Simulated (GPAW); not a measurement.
# Near-edge structure at the Te K edge of YTe (Fm-3m), part 3 of 3

Aim: the near-edge shape at the Te K edge of YTe (Fm-3m), and what the core hole does to it.

GPAW 26.7.0; X-ray absorption from dipole matrix elements to empty bands, plane-wave PAW LDA.

So far. Step 5 (Spectrum with XCH, Te atom 1): Main maxima below 26 eV (height): 6.4 eV (1.17) and 22.6 eV (1.10).  Step 6 (Spectrum with FCH, Te atom 1): Against the first run the r.m.s. difference is 1 %. The highest intensity below 24 eV stays at 6.4 eV.

The database entry behind the starting cell differs from later determinations by our own check (0.1 to 0.3 % short, probably kX units), so it need not match the best structure at ambient conditions.

## Step 8: Spectrum with XCH, Te atom 1

A smaller cell brings the holes closer; here they are 4.3 Å apart.

Changed against the first core-hole run: supercell atoms from 8 to 2; the field's mesh follows (4×4×4 to 7×7×7).

File xas.py:

```python
import numpy as np
from ase import Atoms
from ase.parallel import parprint, paropen
from gpaw import GPAW, PW, FermiDirac, Mixer, MixerDif, setup_paths
from gpaw.test import gen
setup_paths.insert(0, '.')
gen('Te', name='fch1s', xcname='LDA', corehole=(1, 0, 1), write_xml=True)
from gpaw.mpi import world
world.barrier()

atoms = Atoms('TeY',
    cell=[[0, 3.04, 3.04],
     [3.04, 0, 3.04],
     [3.04, 3.04, 0]],
    scaled_positions=[[0, 0, 0],
     [0.5, 0.5, 0.5]],
    pbc=True)
atoms.calc = calc = GPAW(legacy_gpaw=True, mode=PW(430, force_complex_dtype=True), xc='LDA', setups={0: 'fch1s'},
    kpts={'size': (7, 7, 7), 'gamma': True}, occupations=FermiDirac(0.1),
    charge=-1, mixer=Mixer(0.1, 5, 50), maxiter=150,
    convergence={'density': 0.0001, 'eigenstates': 1e-6}, txt='scf.txt')
energy = atoms.get_potential_energy() + calc.get_reference_energy()
ef = calc.get_fermi_level()
out = dict(energy=energy, fermi=ef, forces=atoms.get_forces().tolist())
parprint(f'all-electron energy {energy:.4f} eV, Fermi level {ef:.4f} eV')
ev = np.array([[calc.get_eigenvalues(k, s) for k in range(len(calc.get_ibz_k_points()))] for s in range(calc.get_number_of_spins())])
out['homo'], out['lumo'], out['counts'] = ev[ev < ef].max(), ev[ev > ef].min(), sorted(set((ev < ef).sum((0, 2)).tolist()))
out['filled'] = (ev[:, 0] < ef).sum(1).tolist()

from ase.units import Ha
from gpaw.xas import dipole_matrix_elements
nb = int(calc.get_number_of_electrons() / 2) + 42
top = nb
nscf = calc.fixed_density(kpts={'size': (7, 7, 7), 'gamma': True},
    convergence={'eigenstates': 1.0}, txt='nscf.txt')
nscf.diagonalize_full_hamiltonian(nbands=nb)
cell = atoms.cell.array
ops = [cell.T @ U.T @ np.linalg.inv(cell.T) for U in nscf.wfs.kd.symmetry.op_scc]
E = np.arange(-6, 34, 0.1)
fwhm = np.interp(E, [4, 25], [9.89, 9.89])
Y, X, zero, highest = 0, 0, 1e9, 1e9
for spin in range(nscf.get_number_of_spins()):
    wfs = nscf.wfs
    mine = wfs.bd.get_slice()  # this rank's bands
    A = dipole_matrix_elements(wfs.setups[0])
    eps = np.zeros((wfs.kd.nibzkpts, nb))
    d = np.zeros((3, A.shape[1], wfs.kd.nibzkpts, nb), complex)
    for kpt in wfs.kpt_u:
        if kpt.s == spin and 0 in kpt.P_ani:
            eps[kpt.k, mine] = kpt.eps_n * Ha
            d[:, :, kpt.k, mine] = (kpt.weight * wfs.nspins / 2) ** 0.5 * np.inner(A, kpt.P_ani[0])
    world.sum(eps)
    world.sum(d)
    T = np.einsum('amkn,bmkn->abkn', d, d.conj()).real
    T = sum(np.einsum('ai,ijkn,bj->abkn', R, T, R) for R in ops) / len(ops)
    empty = eps > ef
    zero, highest = min(zero, eps[empty].min()), min(highest, eps[:, top - 1].min())
    lines = [(eps, T, empty)] if spin == 0 else lines + [(eps, T, empty)]
for eps, T, empty in lines:
    f = np.einsum('aakn->akn', T).reshape(3, -1)
    x = eps.ravel() - zero
    w = np.interp(x, E, fwhm) / 2.35482
    g = np.exp(-0.5 * ((E[:, None] - x) / w) ** 2) / (w * (2 * np.pi) ** 0.5)
    Y = Y + (f * empty.ravel()) @ g.T
    X = X + (f * ~empty.ravel()) @ g.T
out.update(E=E.round(2).tolist(), xas=Y.tolist(), xes=X.tolist(), zero=zero, valid=highest - zero, nk=len(eps), nb=nb)
for i in range(0, len(E), 10):
    parprint(f'{E[i]:7.2f}', *(f'{v:10.3e}' for v in Y[:, i]))
import json
with paropen('out.json', 'w') as f:
    json.dump(out, f)
```

Started as:

```console
OMP_NUM_THREADS=1 mpirun -n 4 gpaw python xas.py
```

Numbers of over 12 decimals in the logs are rounded to 6 here.

Log:

```text
Input parameters:
  charge: -1
  convergence: {density: 0.0001,
                eigenstates: 1e-06}
  kpts: {gamma: True,
         size: (7, 7, 7)}
  maxiter: 150
  mixer: {backend: pulay,
          beta: 0.1,
          method: separate,
          nmaxold: 5,
          weight: 50}
  mode: {ecut: 430.0,
         force_complex_dtype: True,
         name: pw}
  occupations: {fixmagmom: False,
[...]
*p    :     0.428194
*d    :     0.000000
--------------------------------

Diagonalizing with gridspacing h=0.050

state   all-electron     PAW
-------------------------------
5s:      -0.963070    -0.968339
5p:      -0.571806    -0.574561
*d:                   -0.150635
*f:                   -0.022715
-------------------------------
all-electron energy -244760.2550 eV, Fermi level 9.3526 eV
[...]
32.00  9.850e-09  9.850e-09  9.850e-09
  33.00  8.904e-09  8.904e-09  8.904e-09
[key lines of the parts left out:]
Converged after 13 iterations.
Dipole moment: (0.000000, -0.000000, 0.000000) |e|*Ang
Free energy:    -20.063098
Fermi level: 9.35262
```

The job ended after 13 s (4 MPI ranks of Intel Xeon 6975P-C (Granite Rapids), shared host; peak memory 0.35 GiB).

These settings depart from the first run's and aren't meant as converged.

The scaled spectrum changes by 2 % r.m.s. The highest intensity below 24 eV goes from 6.4 eV (1.17) to 6.2 eV (1.15).

| E (eV) | first run | this run |
| --- | --- | --- |
| -2.0 | 0.37 | 0.37 |
| -0.5 | 0.55 | 0.56 |
| 1.0 | 0.75 | 0.76 |
| 2.5 | 0.94 | 0.94 |
| 4.0 | 1.08 | 1.08 |
| 5.5 | 1.16 | 1.15 |
| 7.0 | 1.16 | 1.14 |
| 8.5 | 1.11 | 1.09 |
| 10.0 | 1.04 | 1.02 |
| 11.5 | 0.97 | 0.96 |
| 13.0 | 0.93 | 0.93 |
| 14.5 | 0.92 | 0.94 |
| 16.0 | 0.94 | 0.97 |
| 17.5 | 0.99 | 1.01 |
| 19.0 | 1.03 | 1.05 |
| 20.5 | 1.07 | 1.07 |
| 22.0 | 1.10 | 1.06 |
| 23.5 | 1.09 | 1.04 |
| 25.0 | 1.07 | 1.01 |
| 26.5 | 1.03 | 0.98 |
| 28.0 | 0.99 | 0.94 |
| 29.5 | 0.95 | 0.90 |
| 31.0 | 0.91 | 0.83 |

## Step 9: Reference energy of the supercell

The cell, mesh and cutoff change for the next run, so it gets a reference energy of its own.

File scf.py:

```python
import numpy as np
from ase import Atoms
from ase.parallel import parprint, paropen
from gpaw import GPAW, PW, FermiDirac, Mixer, MixerDif, setup_paths
from gpaw.test import gen
setup_paths.insert(0, '.')
gen('Te', name='nch1s', xcname='LDA', corehole=(1, 0, 0), write_xml=True)
from gpaw.mpi import world
world.barrier()

atoms = Atoms('Te4Y4',
    cell=[[0, -6.08, 0],
     [-6.08, 0, 0],
     [0, 0, -6.08]],
    scaled_positions=[[0, 0, 0],
     [0.5, 0, 0.5],
     [0, 0.5, 0.5],
     [0.5, 0.5, 0],
     [0.5, 0.5, 0.5],
     [0, 0.5, 0],
     [0.5, 0, 0],
     [0, 0, 0.5]],
    pbc=True)
atoms.calc = calc = GPAW(legacy_gpaw=True, mode=PW(300, force_complex_dtype=True), xc='LDA', setups={0: 'nch1s'},
    kpts={'size': (4, 4, 4), 'gamma': True}, occupations=FermiDirac(0.1),
    charge=0, mixer=Mixer(0.1, 5, 50), maxiter=150,
    convergence={'density': 0.0001, 'eigenstates': 1e-6}, txt='scf.txt')
energy = atoms.get_potential_energy() + calc.get_reference_energy()
ef = calc.get_fermi_level()
out = dict(energy=energy, fermi=ef, forces=atoms.get_forces().tolist())
parprint(f'all-electron energy {energy:.4f} eV, Fermi level {ef:.4f} eV')
ev = np.array([[calc.get_eigenvalues(k, s) for k in range(len(calc.get_ibz_k_points()))] for s in range(calc.get_number_of_spins())])
out['homo'], out['lumo'], out['counts'] = ev[ev < ef].max(), ev[ev > ef].min(), sorted(set((ev < ef).sum((0, 2)).tolist()))
out['filled'] = (ev[:, 0] < ef).sum(1).tolist()
import json
with paropen('out.json', 'w') as f:
    json.dump(out, f)
```

Started as:

```console
OMP_NUM_THREADS=1 mpirun -n 4 gpaw python scf.py
```

Log:

```text
Input parameters:
  convergence: {density: 0.0001,
                eigenstates: 1e-06}
  kpts: {gamma: True,
         size: (4, 4, 4)}
  maxiter: 150
  mixer: {backend: pulay,
          beta: 0.1,
          method: separate,
          nmaxold: 5,
          weight: 50}
  mode: {ecut: 300.0,
         force_complex_dtype: True,
         name: pw}
  occupations: {fixmagmom: False,
                name: fermi-dirac,
[...]
5s(2) :    -0.563619     1.261507
*s    :     0.436381
5p(4) :    -0.224650     1.044190
*p    :     0.775350
*d    :     0.000000
--------------------------------

Diagonalizing with gridspacing h=0.050

state   all-electron     PAW
-------------------------------
5s:      -0.563619    -0.566817
5p:      -0.224650    -0.225887
*d:                    0.033165
*f:                    0.071329
-------------------------------
all-electron energy -1106549.0323 eV, Fermi level 8.5300 eV
[key lines of the parts left out:]
Converged after 13 iterations.
Dipole moment: (-0.000000, -0.000000, -0.000000) |e|*Ang
Free energy:    -47.562463
Fermi level: 8.52997
```

Elapsed: 6.1 s, on 4 MPI ranks; peak memory 0.2 GiB.

Reference energy: -1106549.032 eV with the cores included.

## Step 10: Spectrum with XCH, Te atom 1

A test of how far the result depends on this setting.

Changed against the first core-hole run: cutoff (eV) to 300.

Changes to xas.py since step 8:

```diff
@@ -10,11 +10,17 @@
 
-atoms = Atoms('TeY',
-    cell=[[0, 3.04, 3.04],
-     [3.04, 0, 3.04],
-     [3.04, 3.04, 0]],
+atoms = Atoms('Te4Y4',
+    cell=[[0, -6.08, 0],
+     [-6.08, 0, 0],
+     [0, 0, -6.08]],
     scaled_positions=[[0, 0, 0],
-     [0.5, 0.5, 0.5]],
+     [0.5, 0, 0.5],
+     [0, 0.5, 0.5],
+     [0.5, 0.5, 0],
+     [0.5, 0.5, 0.5],
+     [0, 0.5, 0],
+     [0.5, 0, 0],
+     [0, 0, 0.5]],
     pbc=True)
-atoms.calc = calc = GPAW(legacy_gpaw=True, mode=PW(430, force_complex_dtype=True), xc='LDA', setups={0: 'fch1s'},
-    kpts={'size': (7, 7, 7), 'gamma': True}, occupations=FermiDirac(0.1),
+atoms.calc = calc = GPAW(legacy_gpaw=True, mode=PW(300, force_complex_dtype=True), xc='LDA', setups={0: 'fch1s'},
+    kpts={'size': (4, 4, 4), 'gamma': True}, occupations=FermiDirac(0.1),
     charge=-1, mixer=Mixer(0.1, 5, 50), maxiter=150,
@@ -31,7 +37,6 @@
 from gpaw.xas import dipole_matrix_elements
-nb = int(calc.get_number_of_electrons() / 2) + 42
-top = nb
-nscf = calc.fixed_density(kpts={'size': (7, 7, 7), 'gamma': True},
-    convergence={'eigenstates': 1.0}, txt='nscf.txt')
-nscf.diagonalize_full_hamiltonian(nbands=nb)
+nb = int(calc.get_number_of_electrons() / 2) + 156
+top, nb = nb, nb + 8 + nb // 12
+nscf = calc.fixed_density(kpts={'size': (4, 4, 4), 'gamma': True}, nbands=nb,
+    convergence={'bands': top, 'eigenstates': 5e-3}, maxiter=60, txt='nscf.txt')
 cell = atoms.cell.array
```

Started as:

```console
OMP_NUM_THREADS=1 mpirun -n 4 gpaw python xas.py
```

Log:

```text
Input parameters:
  charge: -1
  convergence: {density: 0.0001,
                eigenstates: 1e-06}
  kpts: {gamma: True,
         size: (4, 4, 4)}
  maxiter: 150
  mixer: {backend: pulay,
          beta: 0.1,
          method: separate,
          nmaxold: 5,
          weight: 50}
  mode: {ecut: 300.0,
         force_complex_dtype: True,
         name: pw}
  occupations: {fixmagmom: False,
[...]
*p    :     0.428194
*d    :     0.000000
--------------------------------

Diagonalizing with gridspacing h=0.050

state   all-electron     PAW
-------------------------------
5s:      -0.963070    -0.968339
5p:      -0.571806    -0.574561
*d:                   -0.150635
*f:                   -0.022715
-------------------------------
all-electron energy -1074671.9837 eV, Fermi level 8.8664 eV
[...]
32.00  1.100e-08  1.100e-08  1.100e-08
  33.00  1.046e-08  1.046e-08  1.046e-08
[key lines of the parts left out:]
Converged after 18 iterations.
Dipole moment: (-0.000000, -0.000000, -0.000000) |e|*Ang
Free energy:    -55.689637
Fermi level: 8.86641
```

Elapsed: 23 s, on 4 MPI ranks; peak memory 0.26 GiB.

| E (eV) | first run | this run |
| --- | --- | --- |
| -2.0 | 0.37 | 0.37 |
| -1.0 | 0.49 | 0.49 |
| 0.0 | 0.62 | 0.62 |
| 1.0 | 0.75 | 0.75 |
| 2.0 | 0.88 | 0.88 |
| 3.0 | 0.99 | 1.00 |
| 4.0 | 1.08 | 1.08 |
| 5.0 | 1.14 | 1.14 |
| 6.0 | 1.17 | 1.17 |
| 7.0 | 1.16 | 1.16 |
| 8.0 | 1.13 | 1.14 |
| 9.0 | 1.09 | 1.09 |
| 10.0 | 1.04 | 1.04 |
| 11.0 | 0.99 | 0.99 |
| 12.0 | 0.95 | 0.95 |
| 13.0 | 0.93 | 0.93 |
| 14.0 | 0.92 | 0.92 |
| 15.0 | 0.93 | 0.92 |
| 16.0 | 0.94 | 0.94 |
| 17.0 | 0.97 | 0.97 |
| 18.0 | 1.00 | 1.00 |
| 19.0 | 1.03 | 1.03 |
| 20.0 | 1.06 | 1.06 |
| 21.0 | 1.08 | 1.08 |
| 22.0 | 1.10 | 1.09 |
| 23.0 | 1.10 | 1.09 |
| 24.0 | 1.09 | 1.08 |
| 25.0 | 1.07 | 1.06 |
| 26.0 | 1.04 | 1.04 |
| 27.0 | 1.02 | 1.02 |
| 28.0 | 0.99 | 0.99 |
| 29.0 | 0.97 | 0.96 |
| 30.0 | 0.94 | 0.93 |
| 31.0 | 0.91 | 0.90 |

The scaled spectrum changes by 0 % r.m.s. The highest intensity below 24 eV stays at 6.4 eV.

The photon energy of the zero moves by +0.02 eV.

## Step 11: What the core hole does

Both curves are counted from their own zero, so only the shift of weight within the empty states shows.

| E (eV) | no hole | XCH |
| --- | --- | --- |
| -2.0 | 0.31 | 0.37 |
| -1.0 | 0.41 | 0.49 |
| 0.0 | 0.53 | 0.62 |
| 1.0 | 0.66 | 0.75 |
| 2.0 | 0.79 | 0.88 |
| 3.0 | 0.91 | 0.99 |
| 4.0 | 1.03 | 1.08 |
| 5.0 | 1.12 | 1.14 |
| 6.0 | 1.18 | 1.17 |
| 7.0 | 1.21 | 1.16 |
| 8.0 | 1.20 | 1.13 |
| 9.0 | 1.17 | 1.09 |
| 10.0 | 1.13 | 1.04 |
| 11.0 | 1.07 | 0.99 |
| 12.0 | 1.02 | 0.95 |
| 13.0 | 0.98 | 0.93 |
| 14.0 | 0.95 | 0.92 |
| 15.0 | 0.93 | 0.93 |
| 16.0 | 0.93 | 0.94 |
| 17.0 | 0.94 | 0.97 |
| 18.0 | 0.97 | 1.00 |
| 19.0 | 1.00 | 1.03 |
| 20.0 | 1.03 | 1.06 |
| 21.0 | 1.05 | 1.08 |
| 22.0 | 1.07 | 1.10 |
| 23.0 | 1.08 | 1.10 |
| 24.0 | 1.08 | 1.09 |
| 25.0 | 1.07 | 1.07 |
| 26.0 | 1.05 | 1.04 |
| 27.0 | 1.03 | 1.02 |
| 28.0 | 1.00 | 0.99 |
| 29.0 | 0.97 | 0.97 |
| 30.0 | 0.93 | 0.94 |
| 31.0 | 0.89 | 0.91 |

With each curve scaled to its own mean, the area from −2 to 6 eV with the hole is 6.7 against 6.2, and the centre of weight from −1 to 20 eV moves by -0.1 eV (first and strongest maxima below 20 eV: 7.4 eV (1.21) without the hole, 6.4 eV (1.17) with it), a small effect on these measures.

## Step 12: Outcome

```yaml
absorber_and_edge: Te K, atom 1 of the ground-state input (counted from 1)
surroundings: 6 Y at 3.04 Å (octahedral, site symmetry m-3m)
highest_intensity_below_24_ev: 6.4 eV above the zero, height 1.17
```

What this shows: The Te K edge of atom 1, with 6 Y at 3.04 Å (octahedral, site symmetry m-3m), has its highest intensity of the first 24 eV at 6.4 eV above the zero, 1.2 times the mean level of the first 20 eV (Gaussian full width 9.89 eV). With each curve scaled to its own mean, the area from −2 to 6 eV with the hole is 6.7 against 6.2, and the centre of weight from −1 to 20 eV moves by -0.1 eV (first and strongest maxima below 20 eV: 7.4 eV (1.21) without the hole, 6.4 eV (1.17) with it), a small effect on these measures. Changing the core hole to FCH alters the shape by 1 % r.m.s., so the result is insensitive to this choice. A cell with holes 4.3 Å apart changes the curve by 2 % r.m.s. (2 % after the best shift). Changing the cutoff (eV) to 300 alters the shape by 0 % r.m.s., so this setting is converged. The script folds with a Gaussian, whereas the core hole's own line is a Lorentzian, so the onset is too steep and the first peak too high. The primitive cell holds an odd number of electrons, so a spin-paired run has to come out metallic; that is right for a metal, but some such compounds are magnetic or distorted insulators. The holes are only 6.1 Å apart, so the shape is probably not converged with cell size; no larger cell was run here. Lifetime broadening is put in by hand, and intensities beyond about 20 eV depend on it and on the partial waves. The structure is a published determination, not relaxed.

[Banner, clock and machine lines of the logs are left out without a mark of their own.]

[Logs are printed without paths, hosts, clocks, repeated set-up lines and the standing remarks that a program may print on its own settings, such as how far it seeks lower states.]

[Hosts, paths, dates, database ids (printed as entryN), source tags and the programs' standing remarks are cut or masked in the printed files.]

[Lists of maxima count a maximum above −3 eV only where it reaches 4 % of the highest in the window and stands out from its surroundings by 2 % of it (1.5 % where it reaches 55 %); shoulders and weaker maxima are passed over, and of the rest the first, up to two pre-edge ones and the few strongest are named.]
